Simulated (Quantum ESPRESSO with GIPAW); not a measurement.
# Solid-state NMR of KH2N by GIPAW, part 2 of 2

Wanted: NMR shieldings for each site of KH2N.

Quantum ESPRESSO with GIPAW; PBEsol.

So far. Step 3 (GIPAW: job nmr): In this run the largest span is that of K (site symmetry m), with principal values 1110.1, 1111.9 and 1139.0 ppm. On H the most shielded direction lies 7° off its short bond to N.

### Step 4. NMR parameters by site

A shielding is counted from the bare nucleus and a shift from a reference compound, with the opposite sign. A fitted line does better than one reference, as its slope takes up part of the functional's error. For ¹H and ⁷Li, with little paramagnetic shielding, slope and scatter come mostly from geometry, vibration and the shape term.

Shifts follow from reference lines fitted to measured solids with this functional and these files. 1H: δ = (29.71 − σ) / 1.204, zero at TMS, fitted to 11 measured values, from Ca(BH4)2, Ca(OH)2, CsH2PO4, LiBH4, LiH, MgH2, NaH, NaOH and NH4H2PO4, with a scatter of 0.61 ppm r.m.s., with σ taken with the shape term of a sphere (7.7 ppm here). Kinds of site that fitted badly were split off after the misses were seen, so the scatter is that of the points kept.

Covalently bonded atoms count as neighbours within 1.18 times the sum of their radii. Otherwise a cation's neighbours lie within 1.2 times its shortest bond (1.3 for large cations, each anion's radius taken off where they differ), and an anion's are the cations that count it.

```tsv
site	atom no.	atoms in cell	surroundings	bonds (Å)	δ_iso (ppm)
K	1	2	KN6	2.76 to 3.49	-
N	3	2	bound to H2	1.037	-
H	5	4	bound to N	1.037	-3.04
```

Simulated spectrum, 1H MAS at 25 kHz, 9.4 T (400.2 MHz), lines broadened by 0.5 ppm; rigid lattice, with dipolar and J couplings left out: a single narrow line at -3.04 ppm.

Simulated spectrum: 15N static powder, 16.4 T (70.8 MHz), lines broadened by 1 ppm; the axis counts ppm from the isotropic position of N, as −Δσ; rigid lattice, with dipolar and J couplings left out.

| offset (ppm) | intensity |
| --- | --- |
| 13.4 | 0.00 |
| 12.5 | 0.00 |
| 11.5 | 0.00 |
| 10.5 | 0.01 |
| 9.7 | 0.02 |
| 8.7 | 0.23 |
| 7.7 | 0.54 |
| 6.8 | 0.61 |
| 5.9 | 0.70 |
| 4.9 | 0.88 |
| 4.3 | 1.00 |
| 4.0 | 0.97 |
| 3.0 | 0.72 |
| 2.1 | 0.60 |
| 1.1 | 0.53 |
| 0.2 | 0.48 |
| -0.8 | 0.44 |
| -1.7 | 0.41 |
| -2.6 | 0.39 |
| -3.6 | 0.37 |
| -4.5 | 0.35 |
| -5.4 | 0.34 |
| -6.4 | 0.33 |
| -7.4 | 0.31 |
| -8.3 | 0.30 |
| -9.2 | 0.29 |
| -10.2 | 0.28 |
| -11.2 | 0.27 |
| -12.1 | 0.25 |
| -13.0 | 0.10 |
| -14.0 | 0.01 |
| -14.9 | 0.00 |
| -15.8 | 0.00 |
| -16.8 | 0.00 |
| -17.7 | 0.00 |

Most prominent maxima (ppm: height): 4.3: 1.00.

### Step 5. Other settings and structures

Each row names what was changed: another mesh tests the sampling of the zone; another cutoff tests the basis.

Changes of σ_iso (ppm) against the run above (PBEsol, cutoffs 55 and 340 Ry, mesh 6×7×5, 33 min). Times are CPU times of pw.x and gipaw.x together, on 4 MPI ranks of Arm Neoverse V2, shared host; on a shared host they are rough.

```tsv
run	CPU time	f-sum miss	K	N	H
mesh 8×9×6	66 min	0.0027	+0.2	+0.3	+0.00
cutoffs 45 and 340 Ry (coarse on purpose)	21 min	0.0052	-2.8	-0.2	-0.06
```

The largest move is -2.8 ppm, on K, from cutoffs 45 and 340 Ry.

### Step 6. A bad input

One more run, with a slip of the kind that is easily made.

scf.in reads:

```
&control
  calculation = 'scf'
  prefix = 'x'
  outdir = './tmp/'
  pseudo_dir = './'
/
&system
  ibrav = 0
  nat = 8
  ntyp = 3
  ecutwfc = 35
  ecutrho = 140
  nbnd = 16
/
&electrons
  conv_thr = 1.0d-10
  mixing_beta = 0.7
  electron_maxstep = 100
/
ATOMIC_SPECIES
  K 39.098 K.pbesol-spn-kjpaw_psl.1.0.0-gipaw.UPF
  N 14.007 N.pbesol-n-kjpaw_psl.1.0.0-gipaw.UPF
  H 1.008 H.pbesol-kjpaw_psl.1.0.0-gipaw.UPF
CELL_PARAMETERS angstrom
  4.58600000 0.00000000 0.00000000
  0.00000000 3.90400000 0.00000000
  -0.62887334 0.00000000 6.19114265
ATOMIC_POSITIONS crystal
  K 0.78065034 0.75000000 0.68694007
  K 0.21934966 0.25000000 0.31305993
  N 0.72570546 0.75000000 0.24156247
  N 0.27429454 0.25000000 0.75843753
  H 0.30208595 0.45385580 0.86538567
  H 0.69791405 0.95385580 0.13461433
  H 0.69791405 0.54614420 0.13461433
  H 0.30208595 0.04614420 0.86538567
K_POINTS automatic
  6 7 5 0 0 0
```

The run is started by

```console
$ mpirun -np 4 pw.x -nk 4 -in scf.in > scf.out
```

This SCF reached its threshold; then the response:

nmr.in reads:

```
&inputgipaw
  job = 'nmr'
  prefix = 'x'
  tmp_dir = './tmp/'
  restart_mode = 'from_scratch'
  verbosity = 'low'
  q_gipaw = 0.01
  spline_ps = .true.
  conv_threshold = 1.0d-11
  use_nmr_macroscopic_shape = .false.
  pawproj(1) = .true.
  pawproj(2) = .true.
  pawproj(3) = .true.
/
```

The run is started by

```console
$ mpirun -np 4 gipaw.x -in nmr.in > nmr.out
```

Output:

```text
[banner, memory and clock lines left out]
[a note of our patched build left out]

     Parallelizing q-star over 1 images

     IMPORTANT: XC functional enforced from input :
     Exchange-correlation= PBESOL
                           (   1   4  10   8   0   0   0)
     Any further DFT definition will be discarded
     Please, verify this is what you really want

     In N.pbesol-n-kjpaw_psl.1.0.0-gipaw.UPF the largest augmentation function (projectors 1 and 4, L = 1) is 9.4 times
     as large as its charge; the limit is 4.5
     Functions over the limit replaced by smooth ones with the moment of the charge, as in the saved run: 2

     Check: negative core charge=   -0.000052
[...]
projs nearly linearly dependent: l=0  n1,n2= 1, 2  s=  0.99583929
[...]
projs nearly linearly dependent: l=0  n1,n2= 1, 2  s=  0.99970544
[...]
alpha_pv=     58.2670 eV

     spline_ps is .false., expect some extrapolation errors

     q-space interpolation up to    42.00 Rydberg

     GIPAW job: nmr
     NMR macroscopic correction: no
[...]
Total NMR chemical shifts in ppm: ---------------------------------------
     (adopting the Simpson convention for anisotropy and asymmetry)-----------

     Atom  1  K   pos: (  0.686451  0.638465  0.927375)  Total sigma:        1115.85
[...]
K       1    anisotropy:     27.65    eta:    0.1010
[...]
Atom  2  K   pos: (  0.176420  0.212822  0.422634)  Total sigma:        1115.85
[...]
Atom  3  N   pos: (  0.692580  0.638465  0.326112)  Total sigma:         185.56
[...]
N       3    anisotropy:     19.00    eta:    0.3488
[...]
Atom  4  N   pos: (  0.170291  0.212822  1.023898)  Total sigma:         185.56
[...]
Atom  5  H   pos: (  0.183417  0.386361  1.168279)  Total sigma:          25.50
[...]
H       5    anisotropy:      9.21    eta:    0.3834
[...]
Atom  6  H   pos: (  0.679455  0.812005  0.181731)  Total sigma:          25.50
[...]
Atom  7  H   pos: (  0.679455  0.464925  0.181731)  Total sigma:          25.50
[...]
Atom  8  H   pos: (  0.183417  0.039282  1.168279)  Total sigma:          25.50
[...]
```

Run time: 4.1 min. Hardware: 4 MPI ranks of Arm Neoverse V2, shared host; peak memory 0.25 GiB; 16 min of CPU time.

The run ends without an error, but the fault (a lowered wave cutoff with a density cutoff of only 4 times it) moves σ_iso of K by -4.5 ppm (both without the shape term); the f-sum rule is missed by 0.022 electrons. Its numbers are not to be used. The smooth density needs four times the wave cutoff, and augmentation charges more.

### Step 7. Summary of results

```yaml
1h_shift: -3.04 ppm
15n_shielding_without_shape_term: 185.0 ppm
39k_shielding_without_shape_term: 1120.4 ppm
```

In words: 1H has one site (bound to N), with isotropic shift -3.04 ppm. Going to mesh 8×9×6 changes no isotropic shielding by more than 0.34 ppm, so the main run is converged in that respect. A higher cutoff was not carried through on these files. The cheaper run with cutoffs 45 and 340 Ry takes about 65 % of the time and is off by 0.059 ppm on H, and by 2.9 ppm at most. Hydrogen's values are less sure: spans of ¹H carry errors of some ppm on PAW files, the bulk susceptibility matters on its narrow scale, and it is treated as a fixed classical nucleus at 0 K. This build of gipaw.x prints that it is not audited and that its numbers are no references by themselves. It also reports spline_ps as false although the input sets it; why was not traced.

[Banner, clock, file and message-heading lines were taken out of the pw.x and gipaw.x logs.]

[Logs are printed without paths, hosts, clocks, repeated set-up lines and the standing remarks that a program may print on its own settings, such as how far it seeks lower states.]

[Hosts, paths, dates, database ids (printed as entryN), source tags and the programs' standing remarks are cut or masked in the printed files.]

[Where no reference line passes its bar on scatter, no shift is given, so a measured shift of this compound may stand uncompared.]

[This study's Quantum ESPRESSO runs used a patched development version (8.0dev).]
